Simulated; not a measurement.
## Collinear magnetic orders of LaCo2P2

A self-consistent run ends on one state, which hangs on the start. Several orders of LaCo2P2 are therefore started and their energies compared.

Method: PBE; plane-wave spin-polarised DFT, collinear, default PAW files, self-consistent single point.

The experiments to compare with:

“Co-existence of short- and long-range magnetic order in LaCo2P2” (2021, arxiv:2107.02560) quotes from earlier work for LaCo2P2, tetragonal ThCr2Si2-type (polycrystalline, earlier study): moment (ordered moment per Co, perpendicular to [001]) 0.44 ± 0.03 μB [Literature value from an earlier neutron study; in-plane direction not resolved by powder …].

In doubt: warnings of the run leave room for a lower electronic state (step 3), so energies may not be the lowest and differences between runs may mislead.

### 1. The starting structure

The structure is tetragonal, space group I4/mmm (No. 139). Conventional cell: a = 3.800 Å, b = 3.800 Å, c = 11.014 Å, α = 90.00°, β = 90.00°, γ = 90.00°. La has 8 P at 3.15 Å and 8 Co at 3.35 Å nearest. Nearest to Co lie 4 P at 2.20 Å and 4 Co at 2.69 Å and 4 La at 3.35 Å. Nearest to P lie 4 Co at 2.20 Å and 4 La at 3.15 Å. Farther neighbours are not listed.

### 2. Start 1: ferro ++

A self-consistent run from these starting moments shows which magnetic state they lead to.

All moments start parallel, the simplest order.

File input.yaml:

```yaml
crystal:
  lattice:
    - [-1.9001893235, 1.9001893235, 5.5070500327]
    - [1.9001893235, -1.9001893235, 5.5070500327]
    - [1.9001893235, 1.9001893235, -5.5070500327]
  atoms:
    - { symbol: La, position: [0.0, 0.0, 0.0] }
    - { symbol: Co, position: [0.75, 0.25, 0.5], spin: 2.0 }
    - { symbol: Co, position: [0.25, 0.75, 0.5], spin: 2.0 }
    - { symbol: P, position: [0.35034909, 0.35034909, 0.0] }
    - { symbol: P, position: [0.64965091, 0.64965091, 0.0] }
magnetization:
  spin_polarized: true
kpoints:
  mp_grid: { grid: [14, 14, 14] }
hamiltonian:
  xc: pbe
scf:
  occupations: { method: fermi_dirac, width: 0.1 }
  lower_state_search: "off"
checkpoint:
  write: ground.run
  compress: false
  write_wavefunctions: false
  write_every: 100000
```

Run with:

```
dft run input.yaml --threads 4 --pin off --max-ram 8192MiB --backend cpu --events-out ev --progress --plain --runs-dir out
```

Numbers of over 12 decimals in the logs are rounded to 6 here.

Log:

```text
basis.fft_grid_basis auto: the FFT boxes are laid along the combinations [[1, 0, 1], [0, 1, 1], [0, 0, 1]] of the cell's own vectors, 3.800, 3.800 and 6.128 Å long. The dense box has 27×27×45 points. Along the cell's own vectors, as sized, it would have 45×45×45, 2.78 times as many. Of the 16 symmetry operations that the crystal satisfies within crystal.symmetry.tolerance (time reversal apart; of a slab, those that k [...]
Engine: dft, aarch64-unknown-linux-gnu
Pseudopotentials: kind: paw
Pseudopotential: La, paw, valence charge 11, recommended cutoff 420 eV (normal), La.paw
Pseudopotential: Co, paw, valence charge 17, recommended cutoff 420 eV (normal), Co.paw
Pseudopotential: P, paw, valence charge 5, recommended cutoff 420 eV (normal), P.paw
Functional definition: PBE
  parameter kappa = 0.804
  parameter beta = 0.066725
  exchange = pbe_x(kappa = kappa, mu = beta*pi^2/3)
  correlation = pbe_c(beta = beta)
Crystal: 5 atoms, lattice volume = 79.538 Å³
Basis set: ecut = 420 eV, 1567 PW (Γ), FFT grids on a1+a3, a2+a3, a3
Bands: 36, of which v1, the nominal top of the filled ones, is band 28 counted from 1 (27 counted from 0)
Symmetry: 16 space group operations
Space group: I4/mmm (ITA 139), of the structure as read, at distance tolerance 4.3e-5 Å
Magnetic group: BNS 139.531 (UNI 1191), of the structure as read, at distance tolerance 4.3e-5 Å
k-points: 244 of 2744
Non-local potential: La, projectors of the file, l = 0: 3, l = 1: 2, l = 2: 2, l = 3: 3
Non-local potential: Co, projectors of the file, l = 0: 3, l = 1: 2, l = 2: 3, l = 3: 1
Non-local potential: P, projectors of the file, l = 0: 2, l = 1: 2, l = 2: 2
PAW form: soft (Blöchl's): semilocal exchange-correlation on the pseudo side does not see the compensation charge
PAW one-centre angular grid: La, 590 points (default); XC on 64 Gauss nodes
PAW one-centre angular grid: Co, 590 points (default); XC on 64 Gauss nodes
PAW one-centre angular grid: P, 110 points (default); XC on 64 Gauss nodes
Initial density: superposition of atomic densities (chi_scale 0.1, normalization cell, long waves kept (reshape's long-wave potential 0.01 eV rms))
Starting moments: Σ|m| = 4 μB on 2 of 5 sites
Initial wavefunctions: pseudopotential atomic-orbital guess
Functional: x = pbe(κ = 0.804, μ = 0.219515), c = pbe(β = 0.066725)
SCF iter   1: F=—  HF=-18020.175647 eV  |F-HF|=—  |Δ(HF+E_count)|=         —  Δρ=1.30e-1 (↑1.30e-1 ↓7.46e-2)  dr2=3.04e1  dr2_m=7.36e-1  M=2.686 μB ∫|m|=3.096 μB  β_m=0.30  ethr=3.10e-3  ⟨swp⟩=5.5  Hψ=69614  notcnv=0
preconditioner: auto → Kerker (q_TF=auto, 2.566 Å⁻¹)  [metal: Δε(μ)=0.000 eV  Ē_g=7.300 eV  σ=0.100 eV  W_gap=0.00  n_scr=24 (ndim 8)  ℏωp=25.3 eV  f_vac=0.000  D(μ)=6.71/eV (n_scr^D=78)]
spin=Collinear: Kerker preconditioning applied to the charge; magnetization (m = ρ↑ − ρ↓) channel mixes plain (no charge-response kernel on spin).
SCF iter   2: F=—  HF=-18019.422493 eV  |F-HF|=—  |Δ(HF+E_count)|=   7.53e-1  Δρ=1.23e-1 (↑2.14e-2 ↓1.23e-1)  dr2=1.03e1  dr2_m=2.48e0  M=1.818 μB ∫|m|=1.985 μB  β_m=0.30  ethr=3.10e-3  ⟨swp⟩=3.8  Hψ=47257  notcnv=0
SCF iter   3: F=—  HF=-18018.566798 eV  |F-HF|=—  |Δ(HF+E_count)|=   8.56e-1  Δρ=4.22e-2 (↑3.67e-2 ↓4.22e-2)  dr2=2.06e-1  dr2_m=1.07e0  M=1.800 μB ∫|m|=2.061 μB  β_m=0.30  ethr=3.10e-3  ⟨swp⟩=2.8  Hψ=33470  notcnv=0  defer=323
SCF iter   4: F=—  HF=-18018.653392 eV  |F-HF|=—  |Δ(HF+E_count)|=   8.66e-2  Δρ=3.33e-2 (↑3.26e-2 ↓3.33e-2)  dr2=8.84e-2  dr2_m=7.63e-1  M=1.670 μB ∫|m|=1.924 μB  β_m=0.30  ethr=3.74e-4  ⟨swp⟩=2.5  Hψ=30157  notcnv=0  defer=31
SCF iter   5: F=—  HF=-18018.753908 eV  |F-HF|=—  |Δ(HF+E_count)|=   1.01e-1  Δρ=3.28e-2 (↑2.20e-2 ↓3.28e-2)  dr2=1.06e-1  dr2_m=5.44e-1  M=1.577 μB ∫|m|=1.802 μB  β_m=0.30  ethr=1.61e-4  ⟨swp⟩=2.6  Hψ=35767  notcnv=0  defer=31
SCF iter   6: F=—  HF=-18018.769107 eV  |F-HF|=—  |Δ(HF+E_count)|=   1.52e-2  Δρ=2.41e-2 (↑2.15e-2 ↓2.41e-2)  dr2=9.54e-3  dr2_m=3.78e-1  M=1.487 μB ∫|m|=1.710 μB  β_m=0.30  ethr=1.61e-4  ⟨swp⟩=2.2  Hψ=24493  notcnv=0  defer=20
SCF iter   7: F=—  HF=-18018.798029 eV  |F-HF|=—  |Δ(HF+E_count)|=   2.89e-2  Δρ=2.34e-2 (↑2.34e-2 ↓1.47e-2)  dr2=5.27e-2  dr2_m=2.64e-1  M=1.410 μB ∫|m|=1.634 μB  β_m=0.30  ethr=1.73e-5  ⟨swp⟩=2.1  Hψ=32150  notcnv=0  defer=15
SCF iter   8: F=—  HF=-18018.816077 eV  |F-HF|=—  |Δ(HF+E_count)|=   1.80e-2  Δρ=1.89e-2 (↑1.89e-2 ↓1.34e-2)  dr2=2.22e-2  dr2_m=1.89e-1  M=1.349 μB ∫|m|=1.561 μB  β_m=0.30  ethr=1.73e-5  ⟨swp⟩=1.5  Hψ=22227  notcnv=0  defer=2
Mixer restart at iter 8: flushing history
spin-set hold released at iteration 8 (site moments contracting): the magnetisation degrees of freedom join the quasi-Newton model from the next iteration; the mixer history was flushed
SCF iter   9: F=—  HF=-18018.828081 eV  |F-HF|=—  |Δ(HF+E_count)|=   1.20e-2  Δρ=1.38e-2 (↑1.38e-2 ↓1.35e-2)  dr2=5.56e-4  dr2_m=1.35e-1  M=1.301 μB ∫|m|=1.499 μB  β_m=0.59  ethr=1.73e-5  ⟨swp⟩=1.5  Hψ=21495  notcnv=0
SCF iter  10: F=—  HF=-18018.907602 eV  |F-HF|=—  |Δ(HF+E_count)|=   7.95e-2  Δρ=2.22e-2 (↑2.22e-2 ↓9.99e-3)  dr2=6.34e-1  dr2_m=2.82e-2  M=1.099 μB ∫|m|=1.275 μB  β_m=0.65  ethr=1.01e-6  ⟨swp⟩=3.7  Hψ=53317  notcnv=0
SCF iter  11: F=—  HF=-18018.859488 eV  |F-HF|=—  |Δ(HF+E_count)|=   4.81e-2  Δρ=4.25e-3 (↑4.23e-3 ↓4.25e-3)  dr2=4.32e-2  dr2_m=2.75e-4  M=1.040 μB ∫|m|=1.155 μB  β_m=0.82  ethr=1.01e-6  ⟨swp⟩=3.9  Hψ=55490  notcnv=0
SCF iter  12: F=—  HF=-18018.857797 eV  |F-HF|=—  |Δ(HF+E_count)|=   1.69e-3  Δρ=2.17e-3 (↑1.81e-3 ↓2.17e-3)  dr2=1.00e-2  dr2_m=4.86e-5  M=1.036 μB ∫|m|=1.146 μB  β_m=0.91  ethr=1.01e-6  ⟨swp⟩=2.0  Hψ=32669  notcnv=0
SCF iter  13: F=—  HF=-18018.857057 eV  |F-HF|=—  |Δ(HF+E_count)|=   7.40e-4  Δρ=3.35e-4 (↑3.35e-4 ↓2.21e-4)  dr2=1.94e-4  dr2_m=5.52e-6  M=1.025 μB ∫|m|=1.132 μB  β_m=0.95  ethr=1.01e-6  ⟨swp⟩=2.0  Hψ=31779  notcnv=0
SCF iter  14: F=—  HF=-18018.857058 eV  |F-HF|=—  |Δ(HF+E_count)|=   1.48e-6  Δρ=2.21e-4 (↑2.21e-4 ↓1.35e-4)  dr2=8.24e-5  dr2_m=1.60e-6  M=1.024 μB ∫|m|=1.130 μB  β_m=0.85  ethr=3.54e-7  ⟨swp⟩=1.0  Hψ=17568  notcnv=0
SCF iter  15: F=—  HF=-18018.857048 eV  |F-HF|=—  |Δ(HF+E_count)|=   1.03e-5  Δρ=2.02e-5 (↑1.14e-5 ↓2.02e-5)  dr2=2.15e-7  dr2_m=1.40e-7  M=1.023 μB ∫|m|=1.129 μB  β_m=0.87  ethr=1.50e-7  ⟨swp⟩=2.1  Hψ=25980  notcnv=0
SCF iter  16: F=-18018.857048 eV  HF=-18018.857048 eV  |F-HF|=5.34e-8  |Δ(HF+E_count)|=   4.03e-8  Δρ=5.05e-6 (↑5.05e-6 ↓3.31e-6)  dr2=7.06e-8  dr2_m=3.13e-9  M=1.023 μB ∫|m|=1.128 μB  ethr=1.82e-10  ⟨swp⟩=3.7  Hψ=46969  notcnv=0
SCF 1 converged in 16 iterations: F = -18018.857048 eV  dr2 = 7.06e-8
  greatest PAW one-centre occupation: 1.001 electrons in one spin orbital (limit 2), on the Co atom at site 2 (counted from 0), in its partial waves of l = 1
SCF converged after 16 iterations
Magnetization: 1.0227 μB (28.0114 up, 26.9886 down)
Absolute magnetization: 1.1303 μB (∫|ρ↑−ρ↓|, with the PAW one-centre terms)
Spin contamination: 0.0493 ħ² per cell (⟨S²⟩ above its minimum at these occupations)
Per-site moments (μB) at R_I (Å): [(0.011575, 1.300405), (0.492034, 0.906779), (0.492034, 0.906779), (0.00722158, 0.906779), (0.00722158, 0.906779)]
Free energy (F): -18018.857048 eV
Harris-Foulkes:  -18018.857048 eV  (|F-HF|=5.34e-8)
Internal energy: -18018.741080 eV  (E = F + TS)
E sigma→0 (E₀):  -18018.799064 eV
Entropy (-TS):   -0.115968 eV (-23.194 meV/atom)
Fermi energy:    14.387258 eV
--- Per-component energies (eV) ---
  E_band       = -574.332728
  E_kinetic    = 1253.660053
  E_local      = -9142.265444  (includes V_loc(G=0)·N_el)
  E_nonlocal   = 1074.357523
  E_hartree    = 3994.788166
  E_xc         = -585.647815
  E_vxc        = -686.773837  (∫ρ·V_xc dr)
  E_paw        = -9589.294828  (= ΣΔE_a)
  E_vpaw       = -1062.914225  (= ΣTr[D̂ρ^β])
  E_aug_tail   = 0.000187  (compensation charges beyond the density's cutoff)
  E_ewald      = -5024.338922
  E_smearing   = -0.115968  (= −TS)
  E_closure    = 0.000000  (closes the sum)
  Σ components = -18018.857048   (vs F -18018.857048, Δ=0.00e0)
```

Elapsed: 29 s, on 4 threads of Arm Neoverse V2, shared host; peak memory 1.1 GiB; 1.8 min of CPU time.

Site moment by atom:

```csv
atom,site moment (μB)
La1,0.012
Co2,0.492
Co3,0.492
P4,0.007
P5,0.007
```

The run ends ferromagnetic, with moments up to 0.492 μB.

### 3. Order 2, typed as antiferro +−

Opposed moments come next; the k mesh has the same density, so that energies compare.

input.yaml, as its differences from that of step 2:

```diff
@@ -8,3 +8,3 @@
     - { symbol: Co, position: [0.75, 0.25, 0.5], spin: 2.0 }
-    - { symbol: Co, position: [0.25, 0.75, 0.5], spin: 2.0 }
+    - { symbol: Co, position: [0.25, 0.75, 0.5], spin: -2.0 }
     - { symbol: P, position: [0.35034909, 0.35034909, 0.0] }
```

Log:

```text
[...]
Crystal: 5 atoms, lattice volume = 79.538 Å³
Basis set: ecut = 420 eV, 1567 PW (Γ), FFT grids on a1+a3, a2+a3, a3
Bands: 36, of which v1, the nominal top of the filled ones, is band 28 counted from 1 (27 counted from 0)
Symmetry: 8 space group operations
[...]
k-points: 244 of 2744 (time reversal used)
[...]
Starting moments: Σ|m| = 4 μB on 2 of 5 sites
Starting magnetic order: antiferromagnet; an inversion exchanges its spin sublattices: spin-degenerate at every k-point
[...]
SCF iter   1: F=—  HF=-18020.386877 eV  |F-HF|=—  |Δ(HF+E_count)|=         —  Δρ=1.14e-1 (↑1.14e-1 ↓1.14e-1)  dr2=3.44e1  dr2_m=1.01e0  M=0.000 μB ∫|m|=2.885 μB  β_m=0.30  ethr=3.10e-3  ⟨swp⟩=5.6  Hψ=70141  notcnv=0
[...]
SCF iter  26: F=-18018.822820 eV  HF=-18018.822820 eV  |F-HF|=5.38e-10  |Δ(HF+E_count)|=  3.86e-10  Δρ=5.73e-7 (↑5.73e-7 ↓4.23e-7)  dr2=5.87e-10  dr2_m=8.49e-12  M=-0.000 μB ∫|m|=0.000 μB  ethr=1.32e-11  ⟨swp⟩=1.7  Hψ=39647  notcnv=0
WARN: the starting moments were not kept: the SCF closed with an absolute magnetisation of 8.0e-6 μB, where they sum to 4 μB in size (2 sites). That is at most 0.1 of that sum. Measured as dr2_m measures the in/out step, that magnetisation stands 6.3e-11 eV from none, at or under the dr2_threshold of 1.0e-7 eV: it is no larger than a step whose dr2_m would equal this threshold. The system may hold no moment; this SCF [...]
The SCF converged. Along the directions that its mixing steps explored, a Ritz value of the dielectric operator 1 − χ₀K read negative at each of the last 4 readings (its real part and the size of its imaginary part sum to between -0.38 and -0.38).
SCF 1 converged in 26 iterations: F = -18018.822820 eV  dr2 = 5.87e-10
[...]
No search for a lower state was made along the close's negative reading: the deck asks for none (scf.lower_state_search: off) (following: asked_to_warn; scf.lower_state_search in the input reference).
SCF converged after 26 iterations
Magnetization: -0.0000 μB (27.5000 up, 27.5000 down)
Absolute magnetization: 0.0000 μB (∫|ρ↑−ρ↓|, with the PAW one-centre terms)
[...]
Per-site moments (μB) at R_I (Å): [(-8.36147176542007e-9, 1.300405), (-3.578283385873668e-6, 0.906779), (2.9187835503630554e-6, 0.906779), (-3.49973856344713e-8, 0.906779), (-3.499738571925882e-8, 0.906779)]
Free energy (F): -18018.822820 eV
[...]
Internal energy: -18018.652190 eV  (E = F + TS)
E sigma→0 (E₀):  -18018.737505 eV
Entropy (-TS):   -0.170630 eV (-34.126 meV/atom)
Fermi energy:    14.419919 eV
[...]
```

Run time: 77 s. Hardware: 4 threads; peak memory 1.2 GiB.

The site moment vanishes on all atoms.

The run ends non-magnetic by the rule used here (no moment over 0.15 μB; the largest is 0.000), 6.85 meV an atom above the first run in free energy.

### 4. Order 3, typed as antiferro q=(0,0,1/2) +−−+

Wavevectors q are in fractions of the reciprocal vectors of the first cell as typed.

This order needs a doubled cell of 10 atoms.

input.yaml, the sections that differ from step 3:

```yaml
crystal:
  lattice:
    - [-1.9001893235, 1.9001893235, 5.5070500327]
    - [1.9001893235, -1.9001893235, 5.5070500327]
    - [3.800378647, 3.800378647, -11.0141000654]
  atoms:
    - { symbol: La, position: [0.0, 0.0, 0.0] }
    - { symbol: La, position: [0.0, 0.0, 0.5] }
    - { symbol: Co, position: [0.75, 0.25, 0.25], spin: 2.0 }
    - { symbol: Co, position: [0.75, 0.25, 0.75], spin: -2.0 }
    - { symbol: Co, position: [0.25, 0.75, 0.25], spin: -2.0 }
    - { symbol: Co, position: [0.25, 0.75, 0.75], spin: 2.0 }
    - { symbol: P, position: [0.35034909, 0.35034909, 0.0] }
    - { symbol: P, position: [0.35034909, 0.35034909, 0.5] }
    - { symbol: P, position: [0.64965091, 0.64965091, 0.0] }
    - { symbol: P, position: [0.64965091, 0.64965091, 0.5] }
kpoints:
  mp_grid: { grid: [14, 14, 7] }
# magnetization, hamiltonian, scf, checkpoint: as in step 3
```

Log:

```text
[...]
Crystal: 10 atoms, lattice volume = 159.075 Å³
Basis set: ecut = 420 eV, 3111 PW (Γ), FFT grids on a1+a2+a3, a2, −a1+a2
Bands: 71, of which v1, the nominal top of the filled ones, is band 55 counted from 1 (54 counted from 0)
Symmetry: 8 space group operations
[...]
k-points: 228 of 1372
[...]
Starting moments: Σ|m| = 8 μB on 4 of 10 sites
[...]
Free energy (F): -36037.657089 eV
[...]
Internal energy: -36037.360762 eV  (E = F + TS)
E sigma→0 (E₀):  -36037.508925 eV
Entropy (-TS):   -0.296327 eV (-29.633 meV/atom)
Fermi energy:    14.415627 eV
[...]
[key lines of the parts left out:]
SCF converged after 20 iterations
Magnetization: 0.0000 μB (55.0000 up, 55.0000 down)
```

It took 82 s on 4 threads; peak memory 2.7 GiB; 5.4 min of CPU time.

Site moment by atom:

```csv
atom,site moment (μB)
La1,0.000
La2,0.000
Co3,0.298
Co4,-0.298
Co5,-0.298
Co6,0.298
P7,0.000
P8,0.000
P9,0.000
P10,0.000
```

The run ends antiferromagnetic, with moments up to 0.298 μB, 5.70 meV an atom above the first run in free energy.

### 5. Run 4 (antiferro q=(0,0,1/2) +−+−)

The density is converged from the given moments; the state reached depends on that start.

The cell is doubled to 10 atoms to hold this order.

input.yaml, as its differences from that of step 4:

```diff
@@ -10,4 +10,4 @@
     - { symbol: Co, position: [0.75, 0.25, 0.75], spin: -2.0 }
-    - { symbol: Co, position: [0.25, 0.75, 0.25], spin: -2.0 }
-    - { symbol: Co, position: [0.25, 0.75, 0.75], spin: 2.0 }
+    - { symbol: Co, position: [0.25, 0.75, 0.25], spin: 2.0 }
+    - { symbol: Co, position: [0.25, 0.75, 0.75], spin: -2.0 }
     - { symbol: P, position: [0.35034909, 0.35034909, 0.0] }
```

Log:

```text
[...]
Crystal: 10 atoms, lattice volume = 159.075 Å³
Basis set: ecut = 420 eV, 3111 PW (Γ), FFT grids on a1+a2+a3, a2, −a1+a2
Bands: 71, of which v1, the nominal top of the filled ones, is band 55 counted from 1 (54 counted from 0)
Symmetry: 8 space group operations
[...]
k-points: 228 of 1372
[...]
Starting moments: Σ|m| = 8 μB on 4 of 10 sites
[...]
Free energy (F): -36037.656352 eV
[...]
Internal energy: -36037.358935 eV  (E = F + TS)
E sigma→0 (E₀):  -36037.507643 eV
Entropy (-TS):   -0.297417 eV (-29.742 meV/atom)
Fermi energy:    14.416079 eV
[...]
[key lines of the parts left out:]
SCF converged after 20 iterations
Magnetization: 0.0000 μB (55.0000 up, 55.0000 down)
```

Elapsed: 83 s, on 4 threads; peak memory 2.7 GiB.

The run ends antiferromagnetic, with moments up to 0.292 μB, 5.77 meV an atom above the first run in free energy.

(Part 1 of 2 ends here.)

[Logs and program files are shortened in this print: banners, set-up blocks, solver, clock and traceback lines can be left out without a mark of their own.]

[Logs are printed without paths, hosts, clocks, repeated set-up lines and the standing remarks that a program may print on its own settings, such as how far it seeks lower states.]

[Hosts, paths, dates, database ids (printed as entryN), source tags and the programs' standing remarks are cut or masked in the printed files.]

[Where a cell is said to come from a database of computed structures, the database is the Materials Project.]
